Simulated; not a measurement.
## BaMn2P2: parallel and opposed starts: cost of one run

PBEsol; plane-wave spin-polarised DFT, collinear, default PAW files, self-consistent single point. The cell holds 5 atoms.

input.yaml reads:

```yaml
crystal:
  lattice:
    - [-2.0185, 2.0185, 6.5305]
    - [2.0185, -2.0185, 6.5305]
    - [2.0185, 2.0185, -6.5305]
  atoms:
    - { symbol: Ba, position: [0.0, 0.0, 0.0] }
    - { symbol: Mn, position: [0.75, 0.25, 0.5], spin: 3.5 }
    - { symbol: Mn, position: [0.25, 0.75, 0.5], spin: 3.5 }
    - { symbol: P, position: [0.357, 0.357, 0.0] }
    - { symbol: P, position: [0.643, 0.643, 0.0] }
magnetization:
  spin_polarized: true
kpoints:
  mp_grid: { grid: [16, 16, 16] }
hamiltonian:
  xc: pbesol
scf:
  occupations: { method: fermi_dirac, width: 0.05 }
  lower_state_search: "off"
checkpoint:
  write: ground.run
  compress: false
  write_wavefunctions: false
  write_every: 100000
```

Run with:

```sh
$ dft run input.yaml --threads 8 --pin off --max-ram 15360MiB --backend cpu --events-out ev --progress --plain --runs-dir out
```

The cutoff in use is 420 eV. For reference, a run of the same kind (10 atoms, 554 k-points, 69 bands, 4,147 plane waves and two spins; 12 SCF cycles) took 85 s and 7.5 GiB on the same hardware.

What time and memory should one allow on 8 threads of Arm Neoverse V2, shared host?

A cutoff of 420 eV is a sphere of radius 10.5 Å⁻¹, so a cell of 106 Å³ holds about V·G³/6π² = 2,080 plane waves. Symmetry cuts the 16×16×16 mesh from 4096 to 349 points. The run has 349 k-points, 35 bands, 2,073 plane waves and two spins. Taking the work of a cycle as k-points × spins × bands × plane waves, that is 0.16 times the reference, or 14 s at the reference's 12 cycles. The run needed 17 SCF cycles, which makes it about 19 s. One copy of the wavefunctions takes 0.75 GiB at 16 bytes a coefficient, against 4.7 GiB in the reference; grids, projectors and work arrays come on top. Measured: about 39 s, with a peak of 1.8 GiB. The run took longer than this simple count says.

[Logs and program files are shortened in this print: banners, set-up blocks, solver, clock and traceback lines can be left out without a mark of their own.]

[Logs are printed without paths, hosts, clocks, repeated set-up lines and the standing remarks that a program may print on its own settings, such as how far it seeks lower states.]

[Hosts, paths, dates, database ids (printed as entryN), source tags and the programs' standing remarks are cut or masked in the printed files.]

[Where a cell is said to come from a database of computed structures, the database is the Materials Project.]
